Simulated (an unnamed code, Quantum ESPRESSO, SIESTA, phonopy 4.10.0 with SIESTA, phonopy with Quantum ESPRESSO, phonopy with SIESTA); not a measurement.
# AgI (Fm-3m): converging finite-displacement phonons, part 2 of 2

Wanted: convergence of finite-displacement phonons of AgI (Fm-3m).

Quantum ESPRESSO 7.5; DFT LDA, plane waves, GBRV ultrasoft pseudopotentials (first level; the others are named where they enter).

So far, highest optical zone-centre mode (no LO-TO term) (cm⁻¹): step 5 (from forces to phonons, Quantum ESPRESSO LDA (own cell)) 75.5; step 7 (force constants by phonopy, basis TZP) 88.1; step 10 (from forces to phonons, basis SZ) 126; step 13 (from forces to phonons, basis SZP) 90.8; step 16 (force constants by phonopy, basis DZ) 125.

## (18) Displaced cells, basis DZP

Strictly confined atomic orbitals (DZP) keep the basis small; forces then carry an error of the basis and a ripple from the real-space grid.

This step: DFT LDA, numerical atomic orbitals (DZP), PseudoDojo norm-conserving pseudopotentials converted to PSML (SIESTA 5.4.2).

Input file forces.py:

```python
import os
import numpy as np
from ase.io import read, write
from ase.units import Rydberg
from ase.calculators.siesta import Siesta
from ase.calculators.siesta.parameters import Species
from glob import glob

def calculator(label):
    return Siesta(label='siesta', directory=label, command='mpirun -n 2 siesta < PREFIX.fdf > PREFIX.out', xc='PW92', basis_set='DZP',
                  energy_shift=0.005 * Rydberg, mesh_cutoff=800 * Rydberg, spin='non-polarized', pseudo_path=os.path.abspath('pseudo'), symlink_pseudos=True,
                  species=[Species(symbol=e, basis_set='DZP', pseudopotential=e + '.psml') for e in ['Ag', 'I']],
                  fdf_arguments={'kgrid.MonkhorstPack': ['10 0 0 0.0', '0 10 0 0.0', '0 0 10 0.0'], 'SCF.DM.Tolerance': 1e-6, 'MaxSCFIterations': 200, 'SCF.MustConverge': True,
                                 'ElectronicTemperature': '0.01 eV', 'SCF.Mixer.Weight': 0.2, 'SCF.Mixer.History': 8, 'Diag.ParallelOverK': True,
                                 'Grid.CellSampling': ['0.5 0.5 0.0', '0.5 0.0 0.5', '0.0 0.5 0.5']})

forces = []
for name in sorted(glob('POSCAR-*')):
    atoms = read(name, format='vasp')
    atoms.calc = calculator(name.replace('POSCAR', 'disp'))
    forces.append(atoms.get_forces())
    print(name, 'energy', round(atoms.get_potential_energy(), 6), 'eV  largest force', round(float(abs(forces[-1]).max()), 5), 'eV/A', flush=True)
np.save('forces.npy', np.array(forces))
```

Input file POSCAR:

```
Ag I 
 1.0000000000000000
    -2.9487118999999993    0.0000000000000000    2.9487118999999993
     0.0000000000000000    2.9487118999999988    2.9487118999999993
    -2.9487118999999993    2.9487118999999993    0.0000000000000000
 Ag  I  
   1   1
Direct
 -0.0000000000000000  0.0000000000000000  0.0000000000000000
  0.4999999999999999  0.5000000000000001  0.5000000000000001
```

Input file displace.py:

```python
import phonopy
from phonopy.interface.calculator import read_crystal_structure, write_supercells_with_displacements

cell, info = read_crystal_structure('POSCAR', interface_mode='vasp')
ph = phonopy.Phonopy(cell, supercell_matrix=[1, 1, 1], primitive_matrix='P')
ph.generate_displacements(distance=0.02)
write_supercells_with_displacements('vasp', ph.supercell, ph.supercells_with_displacements)
ph.save('phonopy_disp.yaml')
print(len(ph.supercells_with_displacements), 'displaced supercells of', len(ph.supercell), 'atoms')
```

On the command line:

```sh
python displace.py
python forces.py
```

The largest force component is 0.021 eV/Å.

## (19) Force constants by phonopy, basis DZP

Input file phonons.py:

```python
import numpy as np
import phonopy

ph = phonopy.load('phonopy_disp.yaml', produce_fc=False, is_nac=False)
f = np.load('forces.npy')
ph.forces = f - f.mean(axis=1, keepdims=True)
ph.produce_force_constants()
ph.symmetrize_force_constants()
ph.run_qpoints([[0, 0, 0]])
print('THz', np.round(ph.qpoints.frequencies[0], 3))
ph.set_irreps([0, 0, 0], degeneracy_tolerance=0.05)
ph.show_irreps()
```

On the command line:

```sh
python phonons.py
```

The highest optical mode goes from 76 cm⁻¹ in the first run to 84 cm⁻¹ in the same cell.

## (20) Side by side: Quantum ESPRESSO LDA GBRV ultrasoft 40 (own cell) and SIESTA LDA DZP

Numbers from this step:

| Quantity | Value |
| --- | --- |
| root-mean-square difference | 8.05 cm⁻¹ |
| largest difference | 8.05 cm⁻¹ |

Optical modes, paired by symmetry label. Frequencies side by side, by row:

| q (reciprocal lattice) | mode | Quantum ESPRESSO LDA GBRV ultrasoft 40 (own cell) (cm⁻¹) | SIESTA LDA DZP (cm⁻¹) |
| --- | --- | --- | --- |
| 0 0 0 | 4 | 75.51 | 83.56 |
| 0 0 0 | 5 | 75.51 | 83.56 |
| 0 0 0 | 6 | 75.51 | 83.56 |

The largest difference on the solved modes is 8.1 cm⁻¹, 11 % of the first level's highest frequency, on a mode that goes from 76 to 84 cm⁻¹.

## (21) All levels side by side

Results are set side by side.

Optical modes at the zone centre, no LO-TO term. Levels:

| level | volume (Å³/atom) | highest (cm⁻¹) | median (cm⁻¹) | lowest optical (cm⁻¹) | imaginary modes |
| --- | --- | --- | --- | --- | --- |
| Quantum ESPRESSO LDA GBRV ultrasoft 40 (own cell) | 25.64 | 75.5 | 75.5 | 75.5 | 0 |
| SIESTA LDA TZP | 25.64 | 88.1 | 88.1 | 88.1 | 0 |
| SIESTA LDA SZ | 25.64 | 126.1 | 126.1 | 126.1 | 0 |
| SIESTA LDA SZP | 25.64 | 90.8 | 90.8 | 90.8 | 0 |
| SIESTA LDA DZ | 25.64 | 125 | 125 | 125 | 0 |
| SIESTA LDA DZP | 25.64 | 83.6 | 83.6 | 83.6 | 0 |

The highest mode spans 75.5 to 126.1 cm⁻¹ over the rows.

## (22) Summary of results

```
space group after relaxation                                                       : Fm-3m
highest and lowest optical mode, Quantum ESPRESSO LDA GBRV ultrasoft 40 (own cell) : 76 and 76 cm⁻¹
highest and lowest optical mode, SIESTA LDA TZP                                    : 88 and 88 cm⁻¹
highest and lowest optical mode, SIESTA LDA SZ                                     : 126 and 126 cm⁻¹
highest and lowest optical mode, SIESTA LDA SZP                                    : 91 and 91 cm⁻¹
highest and lowest optical mode, SIESTA LDA DZ                                     : 125 and 125 cm⁻¹
highest and lowest optical mode, SIESTA LDA DZP                                    : 84 and 84 cm⁻¹
highest optical zone-centre mode (no LO-TO term) (first level)                     : 75.5 cm⁻¹
```

No other member holds the modes within 1 cm⁻¹ of SIESTA LDA TZP; the nearest moves one by 2.7 cm⁻¹, so the series doesn't show convergence. Against the plane-wave reference SIESTA LDA TZP misses by 17 % of its highest frequency (root mean square), an offset that the series doesn't resolve (program, basis, potentials); SIESTA LDA DZP comes nearer, at 11 %. With Quantum ESPRESSO LDA the optical modes of AgI at the zone centre lie at 76 cm⁻¹, so it is stable at Γ. Without the LO-TO term the highest polar mode is the transverse one. No row of the table has an imaginary mode at the zone centre; other wavevectors were not solved. All members share one cell. These are harmonic frequencies at zero temperature: anharmonic shifts and linewidths and thermal expansion are left out. Spin-orbit coupling is left out, which can matter for the heavy elements here. The unnamed code's run uses PAW files made for PBE under another functional. The structure comes from a database and need not be the phase that is stable at ambient conditions.

[Host names and launcher messages were left out of these logs when they were recorded.]

[Logs are printed without paths, hosts, clocks, repeated set-up lines and the standing remarks that a program may print on its own settings, such as how far it seeks lower states.]

[Hosts, paths, dates, database ids (printed as entryN), source tags and the programs' standing remarks are cut or masked in the printed files.]
